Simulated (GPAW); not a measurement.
### B K-edge XANES of B on a N site in Ti3AlN

The cell holds 20 atoms: 12 Ti, 4 Al, 1 B and 3 N. Its edges and angles: a = 7.131 Å, b = 7.131 Å, c = 7.131 Å, α = 70.5°, β = 70.5°, γ = 109.5°. It derives from Ti3AlN. B on a N site, neutral, in a 20-site supercell of Ti3AlN, atoms relaxed.

```
method                                          : X-ray absorption from dipole matrix elements to empty bands, plane-wave PAW PBE (and 2 further levels or steps)
program                                         : GPAW 26.7.0
settings of one run                             : absorber element B, edge K, core hole XCH, cutoff 450 eV, 4×4×4 k-mesh, smearing width 0.1 eV, charge keyword -1 e, hole distance 7.131 Å, k mesh spectrum 5×5×5, empty bands 192, core width tabulated 0.0647 eV
cost                                            : 7 runs, 71 min in all on 4 MPI ranks of Arm Neoverse V2, shared host (the runs of this entry)
absorber and edge                               : B K, atom 17 of the ground-state input (counted from 1)
surroundings                                    : 6 Ti at 2.09 Å (octahedral; the defect atom itself)
highest intensity below 16 eV                   : 3.2 eV above the zero, height 1.89
photon energy of the zero, with the added terms : 185.6 eV (raw 191.2 eV; uncertain by a few eV)
```

The B K edge of atom 17, with 6 Ti at 2.09 Å (octahedral; the defect atom itself), has its highest intensity of the first 16 eV at 3.2 eV above the zero, near 189 eV in photon energy (uncertain by a few eV), 1.9 times the mean level of the first 20 eV (Gaussian full width 0.9 eV up to 4 eV, rising linearly to 3.5 eV at 25 eV). The Ti K spectra of the 2 sites differ in shape by up to 8 % r.m.s. after the best shift, and their zeros spread over 0.14 eV.

[Logs are printed without paths, hosts, clocks, repeated set-up lines and the standing remarks that a program may print on its own settings, such as how far it seeks lower states.]

[Hosts, paths, dates, database ids (printed as entryN), source tags and the programs' standing remarks are cut or masked in the printed files.]

[Lists of maxima count a maximum above −3 eV only where it reaches 4 % of the highest in the window and stands out from its surroundings by 2 % of it (1.5 % where it reaches 55 %); shoulders and weaker maxima are passed over, and of the rest the first, up to two pre-edge ones and the few strongest are named.]
